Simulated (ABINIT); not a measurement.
Planning a run of ABINIT 10.8.3.22 (patched build) on Ca2Ge (Fm-3m). The input:

```
acell 3*1.0 Angstrom
rprim 
  -0.000000000000 3.593705330000 3.593705330000
  3.593705330000 -0.000000000000 3.593705330000
  3.593705330000 3.593705330000 -0.000000000000
ntypat 2
znucl 20 32
natom 3
typat 1 1 2
xred 
  0.750000000000 0.750000000000 0.750000000000
  0.250000000000 0.250000000000 0.250000000000
  0.000000000000 0.000000000000 0.000000000000
pp_dirpath "pseudos"
pseudos "Ca.upf, Ge.upf"
ecut 35
ngkpt 2 2 2
nshiftk 1
shiftk 0 0 0
kptopt 1
chksymbreak 0
iscf -2
irdden 1
istwfk *1
nband 52
nbdbuf 4
tolwfr 1e-09
nstep 60
prtvol 0
indata_prefix "in"
outdata_prefix "out"
tmpdata_prefix "tmp"
```

```sh
abinit run.abi > log
```

Question: How long will it take on 1 MPI rank of Arm Neoverse V1, shared host, and how much memory?

It took 27 s; on shared hardware allow 14 s to 55 s. Peak host memory was 0.08 GiB.

[Paths, hosts, dates, memory and timing lines, banners, echoed tables and standing remarks are left out of the program output.]

[Logs are printed without paths, hosts, clocks, repeated set-up lines and the standing remarks that a program may print on its own settings, such as how far it seeks lower states.]

[Runs of the session that timed out or met a known fault of the program may be left out.]

[Hosts, paths, dates, database ids (printed as entryN), source tags and the programs' standing remarks are cut or masked in the printed files.]

[G0W0 gaps are taken among the corrected bands and points alone; a level outside them can change the order at an edge.]

[Where the unnamed code stands beside ABINIT at settings called matched, ABINIT's density can come from a denser mesh and the files from another edition; pairs whose starting gaps differed by over 0.03 eV were left out, so agreement reads better than it is.]
